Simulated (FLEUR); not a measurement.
# Magnetic state of NaCoO2 from several starts

Does NaCoO2 prefer parallel or opposed moments?

Program: FLEUR MaX-R8.1. Level of theory: PBEsol; all-electron FLAPW, Dirac cores, scalar-relativistic bands. Results are calculated unless marked as measured.

**1. The starting structure**

Symmetry: R-3m, No. 166, trigonal system. The conventional cell has a = 2.881 Å, b = 2.881 Å, c = 15.440 Å, α = 90.00°, β = 90.00°, γ = 120.00°. Nearest to Na lie 6 O at 2.30 Å. Nearest to Co lie 6 O at 1.93 Å. Nearest to O lie 3 Co at 1.93 Å and 3 Na at 2.30 Å. Farther neighbours and most contacts between anions are not listed.

The cell comes from a database of computed structures and need not be the stable phase.

**2. Order 1, typed as ferro +**

The parallel start is the test of whether parallel moments hold.

inpgen writes inp.xml from crystal.txt; cutoffs, mixing, functional, smearing and local orbitals are then set in the file. The k list default-1 (kpts.xml, not shown) is a Γ-centred 8×8×8 mesh; where the ranks do not divide the number of points, some are split in two of half the weight.

Input file inp.xml:

```
<?xml version="1.0" encoding="UTF-8" standalone="no"?>
<fleurInput fleurInputVersion="0.39">
   <comment>
      NaCoO2
   </comment>
   <calculationSetup>
      <cutoffs Kmax="4.4" Gmax="13.2" GmaxXC="13.2" numbands="0"/>
      <scfLoop itmax="130" minDistance="0.00002" maxIterBroyd="15" imix="Anderson" alpha="0.05" precondParam="0.0" spinf="2.0" sdNocoIR="T"/>
      <coreElectrons ctail="T" frcor="F" kcrel="0" coretail_lmax="0"/>
      <xcFunctional name="PBEs" relativisticCorrections="F"/>
      <magnetism jspins="2"/>
      <soc l_soc="F" theta="0.0" phi="0.0" spav="F"/>
      <expertModes spex="0" secvar="F"/>
      <geometryOptimization l_f="F" forcealpha="1.0" forcemix="BFGS" epsdisp="0.00001" epsforce="0.00001"/>
      <ldaU l_linMix="F" mixParam="0.05" spinf="1.0"/>
   </calculationSetup>
   <cell>
      <bzIntegration valenceElectrons="38.0" mode="hist" fermiSmearingEnergy="0.00110248">
         <kPointListSelection listName="default-1"/>
         <xi:include xmlns:xi="http://www.w3.org/2001/XInclude" href="kpts.xml"> </xi:include>
      </bzIntegration>
      <xi:include xmlns:xi="http://www.w3.org/2001/XInclude" href="sym.xml"> </xi:include>
      <bulkLattice scale="1.0">
         <bravaisMatrix>
            <row-1>    2.7224992922728788     1.5718356991966631     9.7257686761443232</row-1>
            <row-2>   -2.7224992922728788     1.5718356991966631     9.7257686761443232</row-2>
            <row-3>    0.0000000000000000    -3.1436713985634013     9.7257686761254245</row-3>
         </bravaisMatrix>
      </bulkLattice>
   </cell>
   <atomSpecies>
      <species name="Sodium (Na)" element="Na" atomicNumber="11">
         <mtSphere radius="2.65" gridPoints="877" logIncrement="0.013"/>
         <atomicCutoffs lmax="10" lnonsphr="8"/>
         <electronConfig flipSpins="F">
            <coreConfig>(1s1/2)</coreConfig>
            <valenceConfig>(2s1/2) (2p1/2) (2p3/2) (3s1/2)</valenceConfig>
            <stateOccupation state="(3s1/2)" spinUp="0.500000" spinDown="0.500000"/>
         </electronConfig>
         <energyParameters s="3" p="3" d="3" f="4"/>
         <lo type="SCLO" l="0" n="2" eDeriv="0"/>
         <lo type="SCLO" l="1" n="2" eDeriv="0"/>
      </species>
      <species name="Cobalt (Co3.000" element="Co" atomicNumber="27">
         <mtSphere radius="2.28" gridPoints="753" logIncrement="0.016"/>
         <atomicCutoffs lmax="8" lnonsphr="6"/>
         <electronConfig flipSpins="F">
            <coreConfig>(1s1/2) (2s1/2) (2p1/2) (2p3/2)</coreConfig>
            <valenceConfig>(3s1/2) (3p1/2) (3p3/2) (4s1/2) (3d3/2) (3d5/2)</valenceConfig>
            <stateOccupation state="(3d3/2)" spinUp="2.0" spinDown="0.8"/>
            <stateOccupation state="(3d5/2)" spinUp="3.0" spinDown="1.2"/>
         </electronConfig>
         <energyParameters s="4" p="4" d="3" f="4"/>
         <lo type="SCLO" l="0" n="3" eDeriv="0"/>
         <lo type="SCLO" l="1" n="3" eDeriv="0"/>
      </species>
      <species name="Oxygen (O)" element="O" atomicNumber="8">
         <mtSphere radius="1.29" gridPoints="427" logIncrement="0.024"/>
         <atomicCutoffs lmax="6" lnonsphr="4"/>
         <electronConfig flipSpins="F">
            <coreConfig>(1s1/2)</coreConfig>
            <valenceConfig>(2s1/2) (2p1/2) (2p3/2)</valenceConfig>
            <stateOccupation state="(2p1/2)" spinUp="0.666667" spinDown="0.666667"/>
            <stateOccupation state="(2p3/2)" spinUp="1.333333" spinDown="1.333333"/>
         </electronConfig>
         <energyParameters s="2" p="2" d="3" f="4"/>
      </species>
   </atomSpecies>
   <atomGroups>
      <atomGroup species="Sodium (Na)">
         <relPos label="                   1">.0000000000 .0000000000 .0000000000</relPos>
         <force calculate="T" relaxXYZ="TTT"/>
      </atomGroup>
      <atomGroup species="Cobalt (Co3.000">
         <relPos label="                   2">1.000/2.000 1.000/2.000 1.000/2.000</relPos>
         <force calculate="T" relaxXYZ="TTT"/>
      </atomGroup>
      <atomGroup species="Oxygen (O)">
         <relPos label="                   3">.2305929400 .2305929400 .2305929400</relPos>
         <relPos label="                   4">-.2305929400 -.2305929400 -.2305929400</relPos>
         <force calculate="T" relaxXYZ="TTT"/>
      </atomGroup>
   </atomGroups>
   <output dos="F" band="F" slice="F">
      <bandDOS minEnergy="-.5*Htr" maxEnergy="0.5*Htr" sigma="0.015" storeEVData="T"/>
      <plotting iplot="0" polar="F">
         <plot TwoD="T" vec1="  1.0  0.0  0.0" vec2="  0.0  1.0  0.0" vec3="  0.0  0.0  1.0" zero="  0.0  0.0  0.0" file="plot"/>
      </plotting>
      <moessbauerParams electricFieldGradient="F" isomerShift="F" coreHyperfine="F" valenceHyperfine="F"/>
   </output>
</fleurInput>
```

Input file crystal.txt:

```
NaCoO2
&input film=F cartesian=F /
1.44068458219  0.83177963131  5.14665514200
-1.44068458219  0.83177963131  5.14665514200
0.00000000000  -1.66355926271  5.14665514199
1.8897261246
1.0 1.0 1.0

4
11 0.00000000000  0.00000000000  0.00000000000
27 0.50000000000  0.50000000000  0.50000000000 : 3.000
8 0.23059294000  0.23059294000  0.23059294000
8 0.76940706000  0.76940706000  0.76940706000

&kpt div1=8 div2=8 div3=8 gamma=T /
```

On the command line:

```console
> OMP_NUM_THREADS=1 inpgen -f crystal.txt > inpgen.log  # inp.xml is then edited as shown
> OMP_NUM_THREADS=1 mpirun -n 4 fleur_MPI > fleur.log
```

What it wrote:

```text
Welcome to FLEUR        (www.flapw.de)
      MaX-Release 8.1          (www.max-centre.eu)

 ========== k-point set info ==========
 Selected k-point list: default-1
 k-point list type: mesh
 0 x 0 x 0
 Number of k points: 68

 ------------Calculation Setup---------------------------
 Number of MPI-tasks      :            4
 Number of PE/node        :            4
 Number of OMP-threads    :            1
 k-points in parallel     :            4
 pe's per k-point         :            1
 No of k-point loops      :           17
 Eigenvalue solver        :       lapack
 Number of basis functions:          398
 Approximate size of matrices (H+S) per k-point:         0.002 GB
 --------------------------------------------------------
 Iteration:     1   Distance:      29.97435578 me/bohr^3
 Iteration:     2   Distance:      23.75838601 me/bohr^3
 Iteration:     3   Distance:      19.90562011 me/bohr^3
 Iteration:     4   Distance:      18.87210906 me/bohr^3
 Iteration:     5   Distance:      18.72358983 me/bohr^3
 Iteration:     6   Distance:      14.42085964 me/bohr^3
 Iteration:     7   Distance:      13.71272666 me/bohr^3
 Iteration:     8   Distance:      20.08598235 me/bohr^3
 Iteration:     9   Distance:      15.01276933 me/bohr^3
 Iteration:    10   Distance:      21.60340405 me/bohr^3
[... 20 iterations left out ...]
 Iteration:    31   Distance:       0.00939460 me/bohr^3
 Iteration:    32   Distance:       0.00439610 me/bohr^3
 Iteration:    33   Distance:       0.00063078 me/bohr^3
 Iteration:    34   Distance:       0.00048694 me/bohr^3
 Iteration:    35   Distance:       0.00039803 me/bohr^3
 Iteration:    36   Distance:       0.00016190 me/bohr^3
 Iteration:    37   Distance:       0.00005953 me/bohr^3
 Iteration:    38   Distance:       0.00005795 me/bohr^3
 Iteration:    39   Distance:       0.00002524 me/bohr^3
 Iteration:    40   Distance:       0.00001032 me/bohr^3

 ********************************************************************
 Run finished successfully
 Stop message:
   all done
 ********************************************************************

--- out.xml (last complete iteration) ---
<iteration numberForCurrentRun="   40" overallNumber="   40">
         [... left out ...]
         <bandgap value="0.8814304712" units="eV"/>
         <sumValenceSingleParticleEnergies value="-20.5953831418" units="Htr"/>
         <FermiEnergy value="0.3420646733" units="Htr"/>
         <valenceDensity>
            <mtCharges spin="1">
               <mtCharge atomType="1" total="4.3430913" s="1.0858146" p="3.1137682" d="0.0915276" f="0.0344586"/>
               <mtCharge atomType="2" total="8.1155334" s="1.1818530" p="3.2526346" d="3.5961043" f="0.0618836"/>
               <mtCharge atomType="3" total="2.0168831" s="0.6313203" p="1.3825648" d="0.0026269" f="0.0003138"/>
            </mtCharges>
            <mtCharges spin="2">
               <mtCharge atomType="1" total="4.3430913" s="1.0858146" p="3.1137682" d="0.0915276" f="0.0344586"/>
               <mtCharge atomType="2" total="8.1155333" s="1.1818530" p="3.2526346" d="3.5961041" f="0.0618836"/>
               <mtCharge atomType="3" total="2.0168832" s="0.6313203" p="1.3825649" d="0.0026269" f="0.0003138"/>
            </mtCharges>
            <spinDependentCharge spin="1" total="19.0000000" interstitial="2.5076090" mtSpheres="16.4923910"/>
            <spinDependentCharge spin="2" total="19.0000000" interstitial="2.5076091" mtSpheres="16.4923909"/>
            <totalCharge value="38.0000000000"/>
         </valenceDensity>
         [... left out ...]
         <allElectronCharges>
            <spinDependentCharge spin="1" total="27.0000000" interstitial="2.5076132" mtSpheres="24.4923868"/>
            <spinDependentCharge spin="2" total="27.0000000" interstitial="2.5076132" mtSpheres="24.4923868"/>
            <totalCharge value="53.9999999983"/>
         </allElectronCharges>
         <magneticMomentsInMTSpheres units="muBohr">
            <globalMagMoment atomType="1" vec="0.00000   0.00000   0.00000"/>
            <localMagMoment atomType="1" vec="0.00000   0.00000   0.00000"/>
            <globalMagMoment atomType="2" vec="0.00000   0.00000   0.00000"/>
            <localMagMoment atomType="2" vec="0.00000   0.00000   0.00000"/>
            <globalMagMoment atomType="3" vec="0.00000   0.00000   0.00000"/>
            <localMagMoment atomType="3" vec="0.00000   0.00000   0.00000"/>
         </magneticMomentsInMTSpheres>
         <moessbauerParams unitsHFF="kG" unitsIS="e/bohr^3" unitsEFG="Htr/bohr^2">
         </moessbauerParams>
         <totalEnergy value="    -1704.3478726486" units="Htr">
            <sumOfEigenvalues value="     -955.1387540339">
               <coreElectrons value="-934.5433708921"/>
               <valenceElectrons value="-20.5953831418"/>
            </sumOfEigenvalues>
            <densityCoulombPotentialIntegral value="-2562.9039630546"/>
            <densityEffectivePotentialIntegral value="-2679.2846568750"/>
            <chargeDenXCDenIntegral value="-89.0299608841"/>
            <FockExchangeEnergyValence value="0.0000000000"/>
            <FockExchangeEnergyCore value="0.0000000000"/>
            <atomTypeDependentContributions atomType="1">
               <electronNucleiInteractionDifferentMTs value="195.2252269138"/>
               <MadelungTerm value="-2.8352799156"/>
            </atomTypeDependentContributions>
            <atomTypeDependentContributions atomType="2">
               <electronNucleiInteractionDifferentMTs value="1668.6215749004"/>
               <MadelungTerm value="-8.8959186823"/>
            </atomTypeDependentContributions>
            <atomTypeDependentContributions atomType="3">
               <electronNucleiInteractionDifferentMTs value="169.4270332977"/>
               <MadelungTerm value="-13.0067993687"/>
            </atomTypeDependentContributions>
            <tkbTimesEntropy value="0.0000000000"/>
            <freeEnergy value="-1704.3478726486"/>
            <extrapolationTo0K value="-1704.3478726486"/>
         </totalEnergy>
         <densityConvergence units="me/bohr^3">
            <chargeDensity spin="1" distance="0.0000087585"/>
            <chargeDensity spin="2" distance="0.0000027695"/>
            <overallChargeDensity distance="0.0000078864"/>
            <spinDensity distance="0.0000103232"/>
         </densityConvergence>
      </iteration>
```

It took 1.7 min on 4 MPI ranks of Intel Xeon Platinum 8488C (Sapphire Rapids), shared host; peak memory 0.34 GiB; 6.9 min of CPU time.

The spin moment in the muffin-tin sphere vanishes on all atoms.

Numbers from this step:

| Property | Result |
| --- | --- |
| free energy | -46377.6683 eV |
| program's band gap on this mesh (in a metal only a level spacing) | 0.8814 eV |
| final state | non-magnetic |

After 40 cycles the seed has died away: no moment is left.

**3. Run 2 (antiferro q=(0,1/2,1/2) +-)**

An opposed order shows whether neighbours prefer unlike signs.

This order needs a doubled cell of 8 atoms. The mesh is halved along the doubled vector, so that both cells sample the same points. The k list default-1 (kpts.xml, not shown) is a Γ-centred 8×4×8 mesh.

inp.xml, as its differences from that of step 2:

```diff
@@ -17,3 +17,3 @@
    <cell>
-      <bzIntegration valenceElectrons="38.0" mode="hist" fermiSmearingEnergy="0.00110248">
+      <bzIntegration valenceElectrons="76.0" mode="hist" fermiSmearingEnergy="0.00110248">
          <kPointListSelection listName="default-1"/>
@@ -24,5 +24,5 @@
          <bravaisMatrix>
-            <row-1>    2.7224992922728788     1.5718356991966631     9.7257686761443232</row-1>
-            <row-2>   -2.7224992922728788     1.5718356991966631     9.7257686761443232</row-2>
-            <row-3>    0.0000000000000000    -3.1436713985634013     9.7257686761254245</row-3>
+            <row-1>    2.7224992922539815     1.5718356992155602     9.7257686761443232</row-1>
+            <row-2>   -5.4449985845646554     3.1436713983744289    19.4515373523075397</row-2>
+            <row-3>   -2.7224992923106734    -1.5718356993856357    19.4515373522886463</row-3>
          </bravaisMatrix>
@@ -56,2 +56,15 @@
       </species>
+      <species name="Cobalt (Co-3.000" element="Co" atomicNumber="27">
+         <mtSphere radius="2.28" gridPoints="753" logIncrement="0.016"/>
+         <atomicCutoffs lmax="8" lnonsphr="6"/>
+         <electronConfig flipSpins="F">
+            <coreConfig>(1s1/2) (2s1/2) (2p1/2) (2p3/2)</coreConfig>
+            <valenceConfig>(3s1/2) (3p1/2) (3p3/2) (4s1/2) (3d3/2) (3d5/2)</valenceConfig>
+            <stateOccupation state="(3d3/2)" spinUp="0.8" spinDown="2.0"/>
+            <stateOccupation state="(3d5/2)" spinUp="1.2" spinDown="3.0"/>
+         </electronConfig>
+         <energyParameters s="4" p="4" d="3" f="4"/>
+         <lo type="SCLO" l="0" n="3" eDeriv="0"/>
+         <lo type="SCLO" l="1" n="3" eDeriv="0"/>
+      </species>
       <species name="Oxygen (O)" element="O" atomicNumber="8">
@@ -73,4 +86,12 @@
       </atomGroup>
+      <atomGroup species="Sodium (Na)">
+         <relPos label="                   2">.0000000000 1.000/2.000 .0000000000</relPos>
+         <force calculate="T" relaxXYZ="TTT"/>
+      </atomGroup>
       <atomGroup species="Cobalt (Co3.000">
-         <relPos label="                   2">1.000/2.000 1.000/2.000 1.000/2.000</relPos>
+         <relPos label="                   3">1.000/2.000 .0000000000 1.000/2.000</relPos>
+         <force calculate="T" relaxXYZ="TTT"/>
+      </atomGroup>
+      <atomGroup species="Cobalt (Co-3.000">
+         <relPos label="                   4">1.000/2.000 1.000/2.000 1.000/2.000</relPos>
          <force calculate="T" relaxXYZ="TTT"/>
@@ -78,4 +99,9 @@
       <atomGroup species="Oxygen (O)">
-         <relPos label="                   3">.2305929400 .2305929400 .2305929400</relPos>
-         <relPos label="                   4">-.2305929400 -.2305929400 -.2305929400</relPos>
+         <relPos label="                   5">.2305929400 .0000000000 .2305929400</relPos>
+         <relPos label="                   7">-.2305929400 .0000000000 -.2305929400</relPos>
+         <force calculate="T" relaxXYZ="TTT"/>
+      </atomGroup>
+      <atomGroup species="Oxygen (O)">
+         <relPos label="                   6">.2305929400 1.000/2.000 .2305929400</relPos>
+         <relPos label="                   8">-.2305929400 1.000/2.000 -.2305929400</relPos>
          <force calculate="T" relaxXYZ="TTT"/>
```

Input file crystal.txt:

```
NaCoO2
&input film=F cartesian=F /
1.44068458218  0.83177963132  5.14665514200
-2.88136916439  1.66355926261  10.29331028401
-1.44068458221  -0.83177963141  10.29331028400
1.8897261246
1.0 1.0 1.0

8
11 0.00000000000  0.00000000000  0.00000000000
11 0.00000000000  0.50000000000  0.00000000000
27 0.50000000000  0.00000000000  0.50000000000 : 3.000
27 0.50000000000  0.50000000000  0.50000000000 : -3.000
8 0.23059294000  0.00000000000  0.23059294000
8 0.23059294000  0.50000000000  0.23059294000
8 0.76940706000  0.00000000000  0.76940706000
8 0.76940706000  0.50000000000  0.76940706000

&kpt div1=8 div2=4 div3=8 gamma=T /
```

What it wrote:

```text
[banner, memory and clock lines left out]
Welcome to FLEUR        (www.flapw.de)
      MaX-Release 8.1          (www.max-centre.eu)

 ========== k-point set info ==========
 Selected k-point list: default-1
 k-point list type: mesh
 8 x 4 x 8
 Number of k points: 132

 [... set-up left out ...]
 Iteration:     1   Distance:      29.24192778 me/bohr^3
 Iteration:     2   Distance:      23.62509810 me/bohr^3
 Iteration:     3   Distance:      22.73572540 me/bohr^3
 Iteration:     4   Distance:      34.57890525 me/bohr^3
 Iteration:     5   Distance:      37.46593718 me/bohr^3
 Iteration:     6   Distance:      27.02071542 me/bohr^3
 Iteration:     7   Distance:      27.15584957 me/bohr^3
 Iteration:     8   Distance:      28.44950600 me/bohr^3
[... lines left out ...]
 Iteration:    19   Distance:       1.83755573 me/bohr^3
 Iteration:    20   Distance:       1.52193637 me/bohr^3
 Iteration:    21   Distance:       1.30608612 me/bohr^3
 Iteration:    22   Distance:       0.45247116 me/bohr^3
 Iteration:    23   Distance:       0.27720575 me/bohr^3
 Iteration:    24   Distance:       0.15035495 me/bohr^3

--- out.xml (last complete iteration) ---
<iteration numberForCurrentRun="   24" overallNumber="   24">
         [... left out ...]
         <bandgap value="0.8777423329" units="eV"/>
         <sumValenceSingleParticleEnergies value="-41.1928279759" units="Htr"/>
         <FermiEnergy value="0.3421002200" units="Htr"/>
         [... left out ...]
         <magneticMomentsInMTSpheres units="muBohr">
            <globalMagMoment atomType="1" vec="0.00000   0.00000   0.00007"/>
            <globalMagMoment atomType="2" vec="0.00000   0.00000  -0.00007"/>
            <globalMagMoment atomType="3" vec="0.00000   0.00000  -0.00088"/>
            <globalMagMoment atomType="4" vec="0.00000   0.00000   0.00088"/>
            <globalMagMoment atomType="5" vec="0.00000   0.00000   0.00011"/>
            <globalMagMoment atomType="6" vec="0.00000   0.00000  -0.00011"/>
         </magneticMomentsInMTSpheres>
         [... left out ...]
         <totalEnergy value="    -3408.6957235789" units="Htr">
            <sumOfEigenvalues value="    -1910.2708852954">
               <coreElectrons value="-1869.0780573195"/>
               <valenceElectrons value="-41.1928279759"/>
            </sumOfEigenvalues>
         [... left out ...]
            <freeEnergy value="-3408.6957235789"/>
            <extrapolationTo0K value="-3408.6957235789"/>
         </totalEnergy>
         <densityConvergence units="me/bohr^3">
            <chargeDensity spin="1" distance="0.0937822051"/>
            <chargeDensity spin="2" distance="0.0942517323"/>
            <overallChargeDensity distance="0.1503549461"/>
            <spinDensity distance="0.1129175463"/>
         </densityConvergence>
      </iteration>
```

Elapsed: 12 min, on 4 MPI ranks; peak memory 0.96 GiB.

The run was cut off at its time limit.

After 24 cycles the density distance stands at 0.15 me/bohr³, still falling.

(Part 1 of 2 ends here.)

[Logs and program files are shortened in this print: banners, set-up blocks, solver, clock and traceback lines can be left out without a mark of their own.]

[Logs are printed without paths, hosts, clocks, repeated set-up lines and the standing remarks that a program may print on its own settings, such as how far it seeks lower states.]

[Hosts, paths, dates, database ids (printed as entryN), source tags and the programs' standing remarks are cut or masked in the printed files.]

[Where a cell is said to come from a database of computed structures, the database is the Materials Project.]
